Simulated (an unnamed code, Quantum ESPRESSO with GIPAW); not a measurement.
**Shieldings and field gradients in ScF3**

Aim: the magnetic shielding tensor of every site in ScF3 and the field gradients at its nuclei.

**The experiment.** The 19F shift is -36 ppm against CFCl3, in “NMR parameters in alkali, alkaline earth and rare earth fluorides from first principle calculations” (2011; arXiv:1105.1645).

Main program and level: Quantum ESPRESSO with GIPAW 8.0dev (patched build); DFT, PBEsol, plane-wave PAW (pslibrary 1.0.0 recipes), scalar-relativistic, GIPAW; a patched development version of the program.

This is a report of a sequence of runs, with most program output left out.

## (1) The structure

It takes space group Pm-3m (No. 221, cubic). The conventional cell has a = 4.012 Å, b = 4.012 Å, c = 4.012 Å, α = 90.00°, β = 90.00°, γ = 90.00°. Nearest to Sc lie 6 F at 2.01 Å. Nearest to F lie 2 Sc at 2.01 Å. Farther neighbours and most contacts between anions are not listed.

The cell is an entry of the Crystallography Open Database.

## (2) Self-consistent run

The shielding is a linear response of the occupied states, which this run provides. It is converged far beyond what an energy needs, since the response uses the wavefunctions themselves. No empty states are asked for: the response is solved without them. The mesh has a spacing of 0.40 Å⁻¹ at most. The PAW files were made with ld1.x from the pslibrary 1.0.0 recipes, with GIPAW reconstruction switched on (the recipe of F slightly mended, as the packaged one fails to give a sound file).

scf.in

```
&control
  calculation = 'scf'
  prefix = 'x'
  outdir = './tmp/'
  pseudo_dir = './'
/
&system
  ibrav = 0
  nat = 4
  ntyp = 2
  ecutwfc = 60
  ecutrho = 410
  nbnd = 16
/
&electrons
  conv_thr = 1.0d-10
  mixing_beta = 0.7
  electron_maxstep = 100
/
ATOMIC_SPECIES
  Sc 44.956 Sc.pbesol-spn-kjpaw_psl.1.0.0-gipaw.UPF
  F 18.998 F.pbesol-n-kjpaw_psl.1.0.0-gipaw.UPF
CELL_PARAMETERS angstrom
  4.01245000 0.00000000 0.00000000
  0.00000000 4.01245000 0.00000000
  0.00000000 0.00000000 4.01245000
ATOMIC_POSITIONS crystal
  Sc 0.00000000 0.00000000 0.00000000
  F 0.00000000 0.00000000 0.50000000
  F 0.00000000 0.50000000 0.00000000
  F 0.50000000 0.00000000 0.00000000
K_POINTS automatic
  4 4 4 1 1 1
```

The run is started by

```sh
$ mpirun -np 4 pw.x -nk 4 -in scf.in > scf.out
```

It took 20 s on 4 MPI ranks of Arm Neoverse N1, shared host; peak memory 0.58 GiB; 80 s of CPU time.

It converged in 19 cycles to an estimated accuracy of 3e-11 Ry, on 4 irreducible k-points.

## (3) Shieldings

A uniform field breaks periodicity, so gipaw.x applies it as a wave of small q and takes the limit. It solves for the first-order states, builds the induced current and gets the field at each nucleus by Biot–Savart; the PAW spheres add what the smooth waves miss near the nuclei. pawproj makes the reconstruction use the PAW data sets' own projectors.

nmr.in

```
&inputgipaw
  job = 'nmr'
  prefix = 'x'
  tmp_dir = './tmp/'
  restart_mode = 'from_scratch'
  verbosity = 'low'
  q_gipaw = 0.01
  spline_ps = .true.
  conv_threshold = 1.0d-14
  use_nmr_macroscopic_shape = .false.
  pawproj(1) = .true.
  pawproj(2) = .true.
/
```

The run is started by

```sh
$ mpirun -np 4 gipaw.x -in nmr.in > nmr.out
```

Elapsed: 58 s, on 4 MPI ranks; peak memory 0.35 GiB.

The f-sum rule is met to 0.010 of 30.0 (0.03 %). Converged shieldings require that this miss be small, but a small miss does not prove them.

From the symmetric part of each tensor, with principal values σ11 ≤ σ22 ≤ σ33: σ_iso is their mean, the span is σ33 − σ11 and the skew 3(σ_iso − σ22)/span. (gipaw.x prints an anisotropy in another convention.)

```
site  atom no.  atoms in cell  σ_iso (ppm)  span (ppm)  skew
  Sc         1              1          837           0     -
   F         2              3         84.2       457.3  1.00
```

The macroscopic shape term is switched off. For a spherical sample the valence susceptibility of this run would add about 5 ppm to every site, a rough estimate, since the susceptibility converges slowly and lacks part of the PAW terms. Differences within the crystal don't depend on it, but shieldings of different compounds can't be compared to better than a few ppm without it.

Sc sits on cubic site symmetry, where the tensor must be isotropic. An axis of order three or more runs through F, so two principal values coincide and the skew is ±1. In this run the largest span is that of F (site symmetry 4/mmm), with principal values -68.3, -68.3 and 389.0 ppm.

The quadrupolar nuclei (45Sc) sit on sites where the field gradient vanishes by symmetry, so they have no quadrupolar coupling.

## (4) From shieldings to shifts

Covalently bonded atoms count as neighbours within 1.18 times the sum of their radii. Otherwise a cation's neighbours lie within 1.2 times its shortest bond (1.3 for large cations, each anion's radius taken off where they differ), and an anion's are the cations that count it.

```
site  atom no.  atoms in cell  surroundings  bonds (Å)  σ_iso (ppm)
  Sc         1              1          ScF6      2.006          837
   F         2              3  bound to Sc2      2.006         84.2
```

Simulated spectrum: 19F MAS at 100 kHz, 9.4 T (376.7 MHz), lines broadened by 2 ppm; the axis counts ppm from the isotropic position of F, as −Δσ; rigid lattice, with dipolar and J couplings left out. Lines over 1.5 % of the strongest (ppm: area): 265.4: 0.11, 0.0: 1.00, -265.4: 0.08, -530.9: 0.02. Spinning sidebands lie 265.4 ppm apart.

## (5) What the settings change

Each row names what was changed: another functional shows how far the paramagnetic term hangs on the exchange-correlation form; another cutoff tests the basis; another mesh tests the sampling of the zone.

Changes of σ_iso (ppm) against the run above (PBEsol, cutoffs 60 and 410 Ry, mesh 4×4×4, 5.2 min). Times are CPU times of pw.x and gipaw.x together, on 4 MPI ranks of Arm Neoverse N1, shared host; on a shared host they are rough. A run is marked as doubtful where the f-sum miss passes 0.015 electrons, or that much for each three atoms in larger cells (with Tl, Pb, Hg, Bi or Sn a third of that, or a mesh spacing over 0.26 Å⁻¹), or where the susceptibility is unphysically large.

```
                           run  CPU time  f-sum miss     Sc      F
                           LDA   5.2 min       0.011  -20.8  -13.1
cutoffs 40 and 410 Ry (marked)   2.5 min       0.084   -0.4   +0.1
           mesh 3×3×3 (marked)   5.7 min        0.11  -11.6   -5.4
                      Wu-Cohen   6.6 min       0.011   -2.6   -0.8
         cutoffs 70 and 420 Ry   8.3 min       0.018   +0.4   -0.3
```

The largest move is -20.8 ppm, on Sc, from LDA.

## (6) Comparison with the measured values

Without a fitted line the measured shift still tests the calculation: for an exact theory σ + δ is one number for all compounds of a nucleus, up to the shape term, which is left out of σ and differs by some ppm between compounds.

```
nucleus, site  σ_iso (ppm)  measured δ (ppm)  σ + δ (ppm)        σ + δ of other compounds, same level
       19F, F         84.2               -36         48.2  CaF2 95.3, LaF3 47.5, LaF3 35.6, LaF3 46.0
```

## (7) Outcome

```json
{
  "19F shielding without shape term": "84.2 ppm",
  "45Sc shielding without shape term": "837 ppm"
}
```

19F has one site (bound to Sc2), with isotropic shielding 84.2 ppm (shape term left out). A shift needs a reference, δ = σ_ref − σ, fixed on measured compounds; for 19F of this kind at this level too few were at hand, or they scattered too widely about a line, so none is given. For 19F, σ + δ is 48.2 ppm here and 56.1 ppm on average over 4 other sites: with that reference and slope one the shift would be off by +7.9 ppm, but those sites themselves spread over 60 ppm, so no one reference serves this kind. Going to cutoffs 70 and 420 Ry changes no isotropic shielding by more than 0.4 ppm, so the main run is converged in that respect. A finer mesh was not carried through on these files. The largest change with the functional is 20.8 ppm in absolute shielding; part of that drops out once each functional has its own reference line. Semilocal functionals place the empty 3d states of Sc too low, which is known to deshield neighbouring F too much. This build of gipaw.x prints that it is not audited and that its numbers are no references by themselves. It also reports spline_ps as false although the input sets it; why was not traced.

[Logs are printed without paths, hosts, clocks, repeated set-up lines and the standing remarks that a program may print on its own settings, such as how far it seeks lower states.]

[Hosts, paths, dates, database ids (printed as entryN), source tags and the programs' standing remarks are cut or masked in the printed files.]

[Where no reference line passes its bar on scatter, no shift is given, so a measured shift of this compound may stand uncompared.]
